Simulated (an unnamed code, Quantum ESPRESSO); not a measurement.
# AlP (P6_3mc): Raman and infrared activity

Aim: Raman and infrared lines of AlP (P6_3mc).

Main program and level: Quantum ESPRESSO 8.0 development, patched; DFT LDA, scalar-relativistic, plane waves, PseudoDojo norm-conserving pseudopotentials.

**1. Set-up**

The structure is hexagonal, space group P6_3mc (No. 186). The conventional cell has a = 3.863 Å, b = 3.863 Å, c = 6.341 Å, α = 90.00°, β = 90.00°, γ = 120.00°. Nearest to Al lie 4 P at 2.37 to 2.38 Å. Nearest to P lie 4 Al at 2.37 to 2.38 Å. Farther neighbours are not listed.

**2. A probe with smearing**

A cheap run with smearing and empty bands tells whether the crystal has a gap, which decides between fixed occupations and smearing later on.

Contents of probe.in:

```
 &control
    calculation='scf',
    prefix='x',
    outdir='./tmp',
    pseudo_dir='./pseudo',
    tprnfor=.true.,
    tstress=.true.,
    verbosity='high',
 /
 &system
    ibrav=4,
    celldm(1)=7.30092436,
    celldm(3)=1.64137994,
    nat=4,
    ntyp=2,
    ecutwfc=36.0,
    occupations='smearing',
    smearing='gaussian',
    degauss=0.01,
 /
 &electrons
    conv_thr=1.0d-07,
    mixing_beta=0.7,
    electron_maxstep=100,
 /
ATOMIC_SPECIES
 Al     26.9815  Al.upf
 P      30.9738  P.upf
ATOMIC_POSITIONS crystal
 Al     0.333333330   0.666666670   0.000069000
 Al     0.666666670   0.333333330   0.500069000
 P      0.333333330   0.666666670   0.374931000
 P      0.666666670   0.333333330   0.874931000
K_POINTS automatic
 6 6 4 0 0 0
```

The run is started by

```
$ OMP_NUM_THREADS=1 mpirun -n 4 pw.x -nk 4 -in probe.in > probe.out
```

The log of the run:

```text
[banners, grids, parts of the stress and lines that vanish by symmetry left out]
Program PWSCF v.8.0dev
     bravais-lattice index     =            4
     lattice parameter (alat)  =       7.3009  a.u.
[...]
kinetic-energy cutoff     =      36.0000  Ry
     charge density cutoff     =     144.0000  Ry
     scf convergence threshold =      1.0E-07
[...]
Exchange-correlation= SLA-PW-NOGX-NOGC
                           (   1   4   0   0   0   0   0)
[...]
12 Sym. Ops. (no inversion) found ( 6 have fractional translation)
[...]
(     0          1          0      )
                  (     0          0          1      )
[...]
(  0.0000000  1.0000000  0.0000000 )
                  (  0.0000000  0.0000000  1.0000000 )
[...]
(     0         -1          0      )       (  0.0000000 )
[...]
( -0.8660254 -0.5000000  0.0000000 )
                  (  0.0000000  0.0000000  1.0000000 )
[...]
number of k points=    21  Gaussian smearing, width (Ry)=  0.0100
[...]
c_bands: 1 eigenvalues not converged on the other pools
[...]
End of self-consistent calculation
[...]
the Fermi energy is     5.9289 ev
!    total energy              =     -37.44608572 Ry
[...]
convergence has been achieved in   7 iterations
[...]
atom    1 type  1   force =     0.00000000    0.00000000   -0.00017429
     atom    2 type  1   force =     0.00000000    0.00000000   -0.00017429
     atom    3 type  2   force =     0.00000000    0.00000000    0.00017429
     atom    4 type  2   force =     0.00000000    0.00000000    0.00017429
[...]
Total force =     0.000349     Total SCF correction =     0.000015
[...]
total   stress  (Ry/bohr**3)                   (kbar)     P=      -21.81
[...]
XML data file, charge density, pseudopotentials, collected wavefunctions

   JOB DONE.
```

It took 3 s on 4 MPI ranks of Arm Neoverse V2, shared host.

Read from the output:

```
volume per atom   : 20.49 Å³
pressure          : -2.181 GPa
gap on the k-mesh : 1.808 eV
```

A gap of 1.8 eV opens on this mesh, so the crystal is taken as an insulator; the start stands at -2.2 GPa.

**3. Relaxation**

The harmonic expansion starts where the forces on the atoms vanish, and stress shifts the frequencies, so cell and atoms are relaxed with tight thresholds.

Contents of relax.in:

```
 &control
    calculation='vc-relax',
    prefix='x',
    outdir='./tmp',
    pseudo_dir='./pseudo',
    tprnfor=.true.,
    tstress=.true.,
    forc_conv_thr=2.0d-05,
    etot_conv_thr=1.0d-07,
    nstep=40,
 /
 &system
    ibrav=4,
    celldm(1)=7.30092436,
    celldm(3)=1.64137994,
    nat=4,
    ntyp=2,
    ecutwfc=36.0,
    occupations='fixed',
    nbnd=10,
 /
 &electrons
    conv_thr=1.0d-11,
    mixing_beta=0.7,
    electron_maxstep=100,
 /
 &ions
 /
 &cell
    press_conv_thr=0.2,
 /
ATOMIC_SPECIES
 Al     26.9815  Al.upf
 P      30.9738  P.upf
ATOMIC_POSITIONS crystal
 Al     0.333333330   0.666666670   0.000069000
 Al     0.666666670   0.333333330   0.500069000
 P      0.333333330   0.666666670   0.374931000
 P      0.666666670   0.333333330   0.874931000
K_POINTS automatic
 9 9 4 0 0 0
```

The run is started by

```
$ OMP_NUM_THREADS=1 mpirun -n 4 pw.x -nk 4 -in relax.in > relax.out
```

The log of the run:

```text
[banners, grids, parts of the stress and lines that vanish by symmetry left out]
[banner, memory and clock lines left out]
Program PWSCF v.8.0dev

[...]
kinetic-energy cutoff     =      36.0000  Ry
     charge density cutoff     =     144.0000  Ry
     scf convergence threshold =      1.0E-11
[...]
energy convergence thresh.=      1.0E-07
     force convergence thresh. =      2.0E-05
     press convergence thresh. =      2.0E-01
     Exchange-correlation= SLA-PW-NOGX-NOGC
                           (   1   4   0   0   0   0   0)
[...]
12 Sym. Ops. (no inversion) found ( 6 have fractional translation)
[...]
number of k points=    36
[...]
End of self-consistent calculation
[...]
highest occupied, lowest unoccupied level (ev):     4.8703    6.7205
!    total energy              =     -37.44680779 Ry
[...]
convergence has been achieved in  15 iterations
[...]
atom    1 type  1   force =     0.00000000    0.00000000   -0.00010107
     atom    2 type  1   force =     0.00000000    0.00000000   -0.00010107
     atom    3 type  2   force =    -0.00000000    0.00000000    0.00010107
     atom    4 type  2   force =     0.00000000    0.00000000    0.00010107
     Total force =     0.000202     Total SCF correction =     0.000000
[...]
total   stress  (Ry/bohr**3)                   (kbar)     P=      -22.09
[...]
number of bfgs steps    =   0
[...]
CELL_PARAMETERS (alat=  7.30092436)
[...]
ATOMIC_POSITIONS (crystal)
Al               0.3333333300        0.6666666700        0.0000605661
Al               0.6666666700        0.3333333300        0.5000605661
P                0.3333333300        0.6666666700        0.3749394339
P                0.6666666700        0.3333333300        0.8749394339
[...]
New effective cutoffs (rho, wfc):  144.96   36.27
[...]
End of self-consistent calculation
[...]
highest occupied, lowest unoccupied level (ev):     4.9790    6.8205
!    total energy              =     -37.44754554 Ry
[...]
convergence has been achieved in   6 iterations
[...]
atom    1 type  1   force =     0.00000000   -0.00000000    0.00005435
     atom    2 type  1   force =    -0.00000000   -0.00000000    0.00005435
     atom    3 type  2   force =     0.00000000   -0.00000000   -0.00005435
     atom    4 type  2   force =     0.00000000    0.00000000   -0.00005435
     Total force =     0.000109     Total SCF correction =     0.000000
[...]
total   stress  (Ry/bohr**3)                   (kbar)     P=      -12.77
[...]
number of bfgs steps    =   1
[...]
CELL_PARAMETERS (alat=  7.30092436)
[...]
ATOMIC_POSITIONS (crystal)
[...]
New effective cutoffs (rho, wfc):  146.44   36.65
[...]
End of self-consistent calculation
[...]
highest occupied, lowest unoccupied level (ev):     5.1283    6.9573
!    total energy              =     -37.44789489 Ry
[...]
convergence has been achieved in   8 iterations
[...]
atom    1 type  1   force =    -0.00000000   -0.00000000    0.00018310
     atom    2 type  1   force =     0.00000000    0.00000000    0.00018310
     atom    3 type  2   force =     0.00000000    0.00000000   -0.00018310
     atom    4 type  2   force =     0.00000000   -0.00000000   -0.00018310
     Total force =     0.000366     Total SCF correction =     0.000000
[...]
total   stress  (Ry/bohr**3)                   (kbar)     P=       -0.01
[...]
number of bfgs steps    =   3
[...]
CELL_PARAMETERS (alat=  7.30092436)
[...]
ATOMIC_POSITIONS (crystal)
[...]
New effective cutoffs (rho, wfc):  146.38   36.63
[...]
End of self-consistent calculation
[...]
highest occupied, lowest unoccupied level (ev):     5.1226    6.9522
!    total energy              =     -37.44789572 Ry
[...]
convergence has been achieved in   4 iterations
[...]
Total force =     0.000173     Total SCF correction =     0.000000
[...]
total   stress  (Ry/bohr**3)                   (kbar)     P=       -0.04
[...]
number of bfgs steps    =   4
[...]
CELL_PARAMETERS (alat=  7.30092436)
[...]
ATOMIC_POSITIONS (crystal)
[...]
New effective cutoffs (rho, wfc):  146.39   36.64
[...]
End of self-consistent calculation
[...]
highest occupied, lowest unoccupied level (ev):     5.1230    6.9528
!    total energy              =     -37.44789582 Ry
[...]
convergence has been achieved in   4 iterations
[...]
Total force =     0.000099     Total SCF correction =     0.000000
[...]
total   stress  (Ry/bohr**3)                   (kbar)     P=       -0.04
[...]
number of bfgs steps    =   5
[...]
CELL_PARAMETERS (alat=  7.30092436)
[...]
ATOMIC_POSITIONS (crystal)
[...]
New effective cutoffs (rho, wfc):  146.39   36.64
[...]
End of self-consistent calculation
[...]
highest occupied, lowest unoccupied level (ev):     5.1238    6.9537
!    total energy              =     -37.44789590 Ry
[...]
convergence has been achieved in   5 iterations
[...]
atom    1 type  1   force =     0.00000000    0.00000000    0.00000796
     atom    2 type  1   force =     0.00000000   -0.00000000    0.00000796
     atom    3 type  2   force =    -0.00000000   -0.00000000   -0.00000796
     atom    4 type  2   force =    -0.00000000   -0.00000000   -0.00000796
     Total force =     0.000016     Total SCF correction =     0.000000
[...]
total   stress  (Ry/bohr**3)                   (kbar)     P=       -0.02
[...]
bfgs converged in   7 scf cycles and   6 bfgs steps
[...]
End of BFGS Geometry Optimization
     Final enthalpy           =     -37.4478958999 Ry
     File ./tmp/x.bfgs deleted, as requested
[...]
CELL_PARAMETERS (alat=  7.30092436)
[...]
ATOMIC_POSITIONS (crystal)
[...]
P                0.3333333300        0.6666666700        0.3748693761
P                0.6666666700        0.3333333300        0.8748693761
[...]
Final scf calculation at the relaxed structure.
[...]
kinetic-energy cutoff     =      36.0000  Ry
     charge density cutoff     =     144.0000  Ry
     scf convergence threshold =      1.0E-13
[...]
press convergence thresh. =      2.0E-01
     Exchange-correlation= SLA-PW-NOGX-NOGC
                           (   1   4   0   0   0   0   0)
[...]
12 Sym. Ops. (no inversion) found ( 6 have fractional translation)
[...]
number of k points=    36
[...]
End of self-consistent calculation
[...]
highest occupied, lowest unoccupied level (ev):     5.1238    6.9538
!    total energy              =     -37.44786725 Ry
[...]
convergence has been achieved in  15 iterations
[...]
atom    1 type  1   force =     0.00000000    0.00000000    0.00000828
     atom    2 type  1   force =     0.00000000   -0.00000000    0.00000828
     atom    3 type  2   force =    -0.00000000   -0.00000000   -0.00000828
     atom    4 type  2   force =     0.00000000    0.00000000   -0.00000828
     Total force =     0.000017     Total SCF correction =     0.000000
[...]
total   stress  (Ry/bohr**3)                   (kbar)     P=       -0.10
[...]
XML data file, charge density, pseudopotentials, collected wavefunctions
```

Elapsed: 23 s, on 4 MPI ranks.

The steps of the relaxation:

```csv
step,energy less that of the first step (eV),largest force (eV/Å),pressure (GPa),volume (Å³)
1,0.0000,0.0026,-2.21,81.97
2,-0.0100,0.0014,-1.28,81.05
3,-0.0148,0.0047,0.05,79.83
4,-0.0148,0.0032,0.00,79.88
5,-0.0148,0.0022,0.00,79.88
6,-0.0148,0.0013,0.00,79.88
7,-0.0148,0.0002,0.00,79.88
8,-0.0144,0.0002,-0.01,79.88
```

```csv
"conventional cell, symmetrised",before,after,change
a (Å),3.863,3.829,-0.9 %
b (Å),3.863,3.829,-0.9 %
c (Å),6.341,6.289,-0.8 %
volume (Å³/atom),20.49,19.97,-2.6 %
```

Final coordinates:

```
Al P
1.0
     3.82945    0.00000    0.00000
    -1.91473    3.31640    0.00000
     0.00000    0.00000    6.28944
Al P
2 2
Direct
  0.33333 0.66667 0.00013
  0.66667 0.33333 0.50013
  0.33333 0.66667 0.37487
  0.66667 0.33333 0.87487
```

The last row of the table of steps is pw.x's closing run on a basis chosen anew for the final cell, so its energy can jump.

Read from the output:

```
volume per atom   : 19.97 Å³
pressure          : -0.009667 GPa
gap on the k-mesh : 1.83 eV
```

The volume changes by -2.6 % from the cell with which this run began.

**4. Self-consistent run for the response**

Perturbation theory inherits every error of the wavefunctions, so the threshold is set near the limit of the arithmetic. With a gap, occupations are fixed, which also allows the response to an electric field.

Contents of scf.in:

```
 &control
    calculation='scf',
    prefix='x',
    outdir='./tmp',
    pseudo_dir='./pseudo',
    tprnfor=.true.,
    tstress=.true.,
 /
 &system
    ibrav=4,
    celldm(1)=7.23661864,
    celldm(3)=1.64238693,
    nat=4,
    ntyp=2,
    ecutwfc=36.0,
    occupations='fixed',
    nbnd=10,
 /
 &electrons
    conv_thr=1.0d-12,
    mixing_beta=0.7,
    electron_maxstep=100,
 /
ATOMIC_SPECIES
 Al     26.9815  Al.upf
 P      30.9738  P.upf
ATOMIC_POSITIONS crystal
 Al     0.333333333   0.666666667   0.000130624
 Al     0.666666667   0.333333333   0.500130624
 P      0.333333333   0.666666667   0.374869376
 P      0.666666667   0.333333333   0.874869376
K_POINTS automatic
 9 9 4 0 0 0
```

The run is started by

```
$ OMP_NUM_THREADS=1 mpirun -n 4 pw.x -nk 4 -in scf.in > scf.out
```

The log of the run:

```text
[banners, grids, parts of the stress and lines that vanish by symmetry left out]
[banner, memory and clock lines left out]
Program PWSCF v.8.0dev

[...]
kinetic-energy cutoff     =      36.0000  Ry
     charge density cutoff     =     144.0000  Ry
     scf convergence threshold =      1.0E-12
[...]
Exchange-correlation= SLA-PW-NOGX-NOGC
                           (   1   4   0   0   0   0   0)
[...]
12 Sym. Ops. (no inversion) found ( 6 have fractional translation)
[...]
number of k points=    36
[...]
End of self-consistent calculation
[...]
highest occupied, lowest unoccupied level (ev):     5.1238    6.9538
!    total energy              =     -37.44786725 Ry
[...]
convergence has been achieved in  13 iterations
[...]
atom    1 type  1   force =    -0.00000000   -0.00000000    0.00000828
     atom    2 type  1   force =     0.00000000    0.00000000    0.00000828
     atom    3 type  2   force =     0.00000000    0.00000000   -0.00000828
     atom    4 type  2   force =     0.00000000    0.00000000   -0.00000828
     Total force =     0.000017     Total SCF correction =     0.000000
[...]
total   stress  (Ry/bohr**3)                   (kbar)     P=       -0.10
[...]
XML data file, charge density, pseudopotentials, collected wavefunctions
```

Elapsed: 5 s, on 4 MPI ranks.

The cell stands at -0.0097 GPa, close enough for phonons.

(Continued in part 2 of 3.)

[Host names and launcher messages were left out of these logs when they were recorded.]

[Logs are printed without paths, hosts, clocks, repeated set-up lines and the standing remarks that a program may print on its own settings, such as how far it seeks lower states.]

[Hosts, paths, dates, database ids (printed as entryN), source tags and the programs' standing remarks are cut or masked in the printed files.]
